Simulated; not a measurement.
# ScOF (P2_1/c): C_O, q = 0

How does the lattice of ScOF (P2_1/c) respond to C_O at charge 0, and which states lie at the filling edge? The model is a cell of 48 host atoms with 1 O taken out and 1 C put in.

Calculated with an electronic-structure code; plane-wave PAW DFT, r2SCAN; relaxation and single points of a defect supercell.

## (1) The structure

The cell holds 48 atoms: 16 Sc, 15 O, 1 C and 16 F. Cell: a = 9.479 Å, b = 8.448 Å, c = 9.479 Å, α = 109.8°, β = 114.3°, γ = 108.8°. It derives from ScOF (space group P2_1/c). Nearest the centre at fractional (0.633, 0.528, 0.649): C32 at 0.00 Å, Sc16 at 2.07 Å, Sc1 at 2.09 Å, Sc12 at 2.09 Å, Sc7 at 2.14 Å, F43 at 2.56 Å, O23 at 2.57 Å, O20 at 2.62 Å.

Known beforehand: the electronic dielectric constant, principal values (3.32, 3.97, 4.06), and the static one, principal values (9.40, 15.18, 16.21), computed on the host (DFPT, PBEsol).

The cell's shortest repeat is 8.4 Å.

## (2) Relaxation, r2SCAN

Each atom starts 0.08 Å or so off its site in a random direction. Forces are taken at the zone centre alone.

The input, q0.relax/input.yaml:

```yaml
crystal:
  lattice:
    - [-6.06406847, 5.14493176, 5.15802668]
    - [4.27418269, -5.14493176, 5.16083909]
    - [6.06406847, 5.14493176, -5.15802668]
  atoms:
    - { symbol: Sc, position: [0.38010916, 0.48977511, 0.58218967] }
    - { symbol: Sc, position: [0.38010916, 0.98977511, 0.08218967] }
    - { symbol: Sc, position: [0.88010916, 0.48977511, 0.08218967] }
    - { symbol: Sc, position: [0.88010916, 0.98977511, 0.58218967] }
    - { symbol: Sc, position: [0.09241456, 0.26022489, 0.14033405] }
    - { symbol: Sc, position: [0.09241456, 0.76022489, 0.64033405] }
    - { symbol: Sc, position: [0.59241456, 0.26022489, 0.64033405] }
    - { symbol: Sc, position: [0.59241456, 0.76022489, 0.14033405] }
    - { symbol: Sc, position: [0.11989084, 0.01022489, 0.41781033] }
    - { symbol: Sc, position: [0.11989084, 0.51022489, 0.91781033] }
    - { symbol: Sc, position: [0.61989084, 0.01022489, 0.91781033] }
    - { symbol: Sc, position: [0.61989084, 0.51022489, 0.41781033] }
    - { symbol: Sc, position: [0.40758544, 0.23977511, 0.85966595] }
    - { symbol: Sc, position: [0.40758544, 0.73977511, 0.35966595] }
    - { symbol: Sc, position: [0.90758544, 0.23977511, 0.35966595] }
    - { symbol: Sc, position: [0.90758544, 0.73977511, 0.85966595] }
    - { symbol: O, position: [0.37926122, 0.27820185, 0.64515128] }
    - { symbol: O, position: [0.37926122, 0.77820185, 0.14515128] }
    - { symbol: O, position: [0.87926122, 0.27820185, 0.14515128] }
    - { symbol: O, position: [0.87926122, 0.77820185, 0.64515128] }
    - { symbol: O, position: [0.36694944, 0.47179815, 0.35105937] }
    - { symbol: O, position: [0.36694944, 0.97179815, 0.85105937] }
    - { symbol: O, position: [0.86694944, 0.47179815, 0.85105937] }
    - { symbol: O, position: [0.86694944, 0.97179815, 0.35105937] }
    - { symbol: O, position: [0.12073878, 0.22179815, 0.35484872] }
    - { symbol: O, position: [0.12073878, 0.72179815, 0.85484872] }
    - { symbol: O, position: [0.62073878, 0.22179815, 0.85484872] }
    - { symbol: O, position: [0.62073878, 0.72179815, 0.35484872] }
    - { symbol: O, position: [0.13305056, 0.02820185, 0.64894063] }
    - { symbol: O, position: [0.13305056, 0.52820185, 0.14894063] }
    - { symbol: O, position: [0.63305056, 0.02820185, 0.14894063] }
    - { symbol: O, position: [0.63305056, 0.52820185, 0.64894063] }
    - { symbol: F, position: [0.49334763, 0.30089879, 0.13486309] }
    - { symbol: F, position: [0.49334763, 0.80089879, 0.63486309] }
    - { symbol: F, position: [0.99334763, 0.30089879, 0.63486309] }
    - { symbol: F, position: [0.99334763, 0.80089879, 0.13486309] }
    - { symbol: F, position: [0.3339643, 0.44910121, 0.94244884] }
    - { symbol: F, position: [0.3339643, 0.94910121, 0.44244884] }
    - { symbol: F, position: [0.8339643, 0.44910121, 0.44244884] }
    - { symbol: F, position: [0.8339643, 0.94910121, 0.94244884] }
    - { symbol: F, position: [0.00665237, 0.19910121, 0.86513691] }
    - { symbol: F, position: [0.00665237, 0.69910121, 0.36513691] }
    - { symbol: F, position: [0.50665237, 0.19910121, 0.36513691] }
    - { symbol: F, position: [0.50665237, 0.69910121, 0.86513691] }
    - { symbol: F, position: [0.1660357, 0.05089879, 0.05755116] }
    - { symbol: F, position: [0.1660357, 0.55089879, 0.55755116] }
    - { symbol: F, position: [0.6660357, 0.05089879, 0.55755116] }
    - { symbol: F, position: [0.6660357, 0.55089879, 0.05755116] }
  supercell: [1, 1, 1]
  defects: [{ substitution: { at: 31, symbol: C } }]
basis:
  ecutwfc: 500
  xc_grid: 2
hamiltonian:
  xc: r2scan
kpoints:
  mp_grid: { grid: [1, 1, 1] }
scf:
  occupations: { method: fixed }
  max_iter: 100
output:
  forces: true
  charged_corrections:
    epsilon: [[3.33, 0.0, -0.09], [0.0, 4.06, 0.0], [-0.09, 0.0, 3.96]]
    static_epsilon: [[9.5, 0.0, -0.75], [0.0, 16.21, 0.0], [-0.75, 0.0, 15.08]]
relax:
  f_tol: 0.02
  max_steps: 80
  random_displacement: { amplitude: 0.08, seed: 2769 }
checkpoint:
  write: "../q0.relax.run"
  compress: false
  write_wavefunctions: true
  write_every: 100000
```

Launch:

```
> dft run input.yaml --threads 4 --pin off --max-ram 6594MiB --backend cpu --events-out ev --progress --plain --runs-dir out
```

Numbers of over 12 decimals in the logs are rounded to 6 here.

Log:

```text
[... repeated set-up lines and file paths are left out, and long positions are rounded to six places ...]
Engine: dft, aarch64-unknown-linux-gnu
Pseudopotentials: kind: paw
Pseudopotential: Sc, paw, valence charge 11, recommended cutoff 500 eV (meta_gga), Sc.paw
Pseudopotential: O, paw, valence charge 6, recommended cutoff 500 eV (meta_gga), O.paw
Pseudopotential: C, paw, valence charge 4, recommended cutoff 500 eV (meta_gga), C.paw
Pseudopotential: F, paw, valence charge 7, recommended cutoff 500 eV (meta_gga), F.paw
Functional definition: r2SCAN
  parameter k0 = 0.174
  parameter k1 = 0.065
  parameter a1 = 4.9479
  exchange = r2scan_x(k0 = k0, k1 = k1, a1 = a1)
  correlation = r2scan_c
Crystal: 48 atoms, lattice volume = 548.882 Å³
Basis set: ecut = 500 eV, 13947 PW (Γ), exchange–correlation on 144×128×144 points (8 copies of the dense FFT grid, shifted against one another)
Bands: 239, of which v1, the nominal top of the filled ones, is band 191 counted from 1 (190 counted from 0)
Symmetry: 1 space group operations
k-points: 1
Non-local potential: Sc, projectors of the file, l = 0: 3, l = 1: 2, l = 2: 3, l = 3: 1
Non-local potential: O, projectors of the file, l = 0: 2, l = 1: 2, l = 2: 1
Non-local potential: C, projectors of the file, l = 0: 2, l = 1: 2, l = 2: 1
Non-local potential: F, projectors of the file, l = 0: 2, l = 1: 2, l = 2: 1
PAW form: soft (Blöchl's): semilocal exchange-correlation on the pseudo side does not see the compensation charge
PAW frozen core: Sc, regenerated for the run's functional (the file was generated under x = pbe(κ = 0.804, μ = 0.219515), c = pbe(β = 0.066725))
PAW frozen core: O, regenerated for the run's functional (the file was generated under x = pbe(κ = 0.804, μ = 0.219515), c = pbe(β = 0.066725))
PAW frozen core: C, regenerated for the run's functional (the file was generated under x = pbe(κ = 0.804, μ = 0.219515), c = pbe(β = 0.066725))
PAW frozen core: F, regenerated for the run's functional (the file was generated under x = pbe(κ = 0.804, μ = 0.219515), c = pbe(β = 0.066725))
PAW one-centre angular grid: Sc, 590 points (default); XC on 160 Gauss nodes
PAW one-centre angular grid: O, 302 points (default); XC on 160 Gauss nodes
PAW one-centre angular grid: C, 302 points (default); XC on 239 of its mesh's 2573 points in the sphere
PAW one-centre angular grid: F, 302 points (default); XC on 160 Gauss nodes
Initial density: superposition of atomic densities (neutral atoms: chi_scale 0, normalization atom), corrected by the library's trained network
Initial wavefunctions: pseudopotential atomic-orbital guess
Functional: x = r2scan, c = r2scan; τ floored in thin density (d = 2e-4 eV/Å³)
SCF iter   1: F=—  HF=-56083.271845 eV  |F-HF|=—  |Δ(HF+E_count)|=         —  Δρ=2.32e-2  dr2=3.48e0  dr2_τ=2.13e0  ethr=1.77e-3  ⟨swp⟩=4.0  Hψ=659  notcnv=0  defer=45
[...]
SCF iter   2: F=—  HF=-56083.855857 eV  |F-HF|=—  |Δ(HF+E_count)|=   5.84e-1  Δρ=1.26e-2  dr2=5.55e-1  dr2_τ=9.07e-2  ethr=9.11e-4  ⟨swp⟩=3.0  Hψ=367  notcnv=0  defer=43
SCF iter   3: F=—  HF=-56083.887082 eV  |F-HF|=—  |Δ(HF+E_count)|=   3.12e-2  Δρ=2.18e-2  dr2=1.83e0  dr2_τ=7.79e-2  ethr=1.45e-4  ⟨swp⟩=2.0  Hψ=353  notcnv=0  defer=46  recentre
SCF iter   4: F=—  HF=-56083.820367 eV  |F-HF|=—  |Δ(HF+E_count)|=   6.67e-2  Δρ=7.38e-3  dr2=2.08e-1  dr2_τ=1.08e-2  ethr=1.45e-4  ⟨swp⟩=2.0  Hψ=294  notcnv=0  defer=46
SCF iter   5: F=—  HF=-56083.798843 eV  |F-HF|=—  |Δ(HF+E_count)|=   2.15e-2  Δρ=9.51e-3  dr2=3.27e-1  dr2_τ=1.14e-2  ethr=5.45e-5  ⟨swp⟩=3.0  Hψ=295  notcnv=0  defer=46
SCF iter   6: F=—  HF=-56083.803573 eV  |F-HF|=—  |Δ(HF+E_count)|=   4.73e-3  Δρ=9.85e-3  dr2=3.38e-1  dr2_τ=8.05e-3  ethr=5.45e-5  ⟨swp⟩=2.0  Hψ=199  notcnv=0  defer=46
SCF iter   7: F=—  HF=-56083.797939 eV  |F-HF|=—  |Δ(HF+E_count)|=   5.63e-3  Δρ=8.22e-3  dr2=2.35e-1  dr2_τ=1.96e-3  ethr=5.45e-5  ⟨swp⟩=2.0  Hψ=197  notcnv=0  defer=46
SCF iter   8: F=—  HF=-56083.806194 eV  |F-HF|=—  |Δ(HF+E_count)|=   8.25e-3  Δρ=2.21e-2  dr2=1.67e0  dr2_τ=4.05e-2  ethr=5.45e-5  ⟨swp⟩=2.0  Hψ=197  notcnv=0  defer=46  recentre
SCF iter   9: F=—  HF=-56083.803954 eV  |F-HF|=—  |Δ(HF+E_count)|=   2.24e-3  Δρ=1.64e-2  dr2=9.19e-1  dr2_τ=2.16e-2  ethr=5.45e-5  ⟨swp⟩=1.0  Hψ=196  notcnv=0  defer=46
SCF iter  10: F=—  HF=-56083.796726 eV  |F-HF|=—  |Δ(HF+E_count)|=   7.23e-3  Δρ=5.07e-3  dr2=9.48e-2  dr2_τ=2.05e-3  ethr=5.45e-5  ⟨swp⟩=2.0  Hψ=197  notcnv=0  defer=43
[...]
SCF iter  91: F=—  HF=-56083.794758 eV  |F-HF|=—  |Δ(HF+E_count)|=   4.10e-5  Δρ=2.72e-3  dr2=2.70e-2  dr2_τ=6.57e-4  ethr=6.97e-6  ⟨swp⟩=1.0  Hψ=196  notcnv=0  defer=43
SCF iter  92: F=—  HF=-56083.794946 eV  |F-HF|=—  |Δ(HF+E_count)|=   1.88e-4  Δρ=2.73e-2  dr2=2.72e0  dr2_τ=6.58e-2  ethr=6.97e-6  ⟨swp⟩=1.0  Hψ=196  notcnv=0  defer=43  recentre
SCF iter  93: F=—  HF=-56083.794741 eV  |F-HF|=—  |Δ(HF+E_count)|=   2.05e-4  Δρ=2.72e-3  dr2=2.70e-2  dr2_τ=6.59e-4  ethr=6.97e-6  ⟨swp⟩=1.0  Hψ=196  notcnv=0  defer=43
SCF iter  94: F=—  HF=-56083.794821 eV  |F-HF|=—  |Δ(HF+E_count)|=   8.00e-5  Δρ=4.69e-3  dr2=7.53e-2  dr2_τ=1.60e-3  ethr=6.97e-6  ⟨swp⟩=1.0  Hψ=196  notcnv=0  defer=43  recentre
SCF iter  95: F=—  HF=-56083.795178 eV  |F-HF|=—  |Δ(HF+E_count)|=   3.57e-4  Δρ=2.72e-2  dr2=2.72e0  dr2_τ=6.64e-2  ethr=6.97e-6  ⟨swp⟩=1.0  Hψ=196  notcnv=0  defer=43
SCF iter  96: F=—  HF=-56083.794873 eV  |F-HF|=—  |Δ(HF+E_count)|=   3.05e-4  Δρ=2.76e-3  dr2=2.80e-2  dr2_τ=6.92e-4  ethr=6.97e-6  ⟨swp⟩=1.0  Hψ=196  notcnv=0  defer=43
SCF iter  97: F=—  HF=-56083.794899 eV  |F-HF|=—  |Δ(HF+E_count)|=   2.65e-5  Δρ=3.02e-3  dr2=3.41e-2  dr2_τ=8.00e-4  ethr=6.97e-6  ⟨swp⟩=1.0  Hψ=196  notcnv=0  defer=43
SCF iter  98: F=—  HF=-56083.795492 eV  |F-HF|=—  |Δ(HF+E_count)|=   5.92e-4  Δρ=3.30e-3  dr2=4.07e-2  dr2_τ=9.93e-4  ethr=6.97e-6  ⟨swp⟩=1.0  Hψ=439  notcnv=0
SCF iter  99: F=—  HF=-56083.795488 eV  |F-HF|=—  |Δ(HF+E_count)|=   3.85e-6  Δρ=3.06e-3  dr2=3.49e-2  dr2_τ=8.65e-4  ethr=6.97e-6  ⟨swp⟩=1.0  Hψ=439  notcnv=0
SCF iter 100: F=—  HF=-56083.795470 eV  |F-HF|=—  |Δ(HF+E_count)|=   1.73e-5  Δρ=2.75e-3  dr2=2.79e-2  dr2_τ=6.81e-4  ethr=6.97e-6  ⟨swp⟩=1.0  Hψ=439  notcnv=0
Error: did not converge after 100 iterations: dr2 = 2.79e-2 (threshold 1.00e-5), under the density mixer `msr1`, which `scf.mixing.algorithm: auto` chose by the deck's other keys (type `scf.mixing.algorithm: msr1` to keep it); [...]
```

Wall time 42 s (4 threads of Arm Neoverse V2, shared host); peak memory 0.95 GiB.

Residual by cycle:

cycle, log10 residual and a bar from the least value:
```
        1        0.5 ##############################
       10       -1.0 ########
       19       -0.3 ##################
       28       -1.1 #######
       37       -1.5 #
       46        0.4 ############################
       55       -1.5 #
       64       -1.5 #
       73       -1.5 #
       82        0.4 ############################
       91       -1.6 
      100       -1.6
```

No converged result was reached; the numbers in the log don't describe the system.

After 100 cycles the residual stands at 0.028, against 0.039 at cycle 51 and a least value of 0.027. The cap of 100 cycles in the input ended the loop.

The program's message: “Error: did not converge after 100 iterations: dr2 = 2.79e-2 (threshold 1.00e-5), under the density mixer `msr1`, which `scf.mixing.algorithm: auto` chose by the deck's other keys (type `scf.mixing.alg …”

(Part 1 of 3 ends here.)

[Logs are printed without paths, hosts, clocks, repeated set-up lines and the standing remarks that a program may print on its own settings, such as how far it seeks lower states.]

[Hosts, paths, dates, database ids (printed as entryN), source tags and the programs' standing remarks are cut or masked in the printed files.]

[A defect's name tells the site on which it was built; relaxed atoms can leave that site.]

[For some hosts the program warned that the k-mesh of the response run may be too coarse for force constants and the static dielectric constant; such warnings are not shown here.]
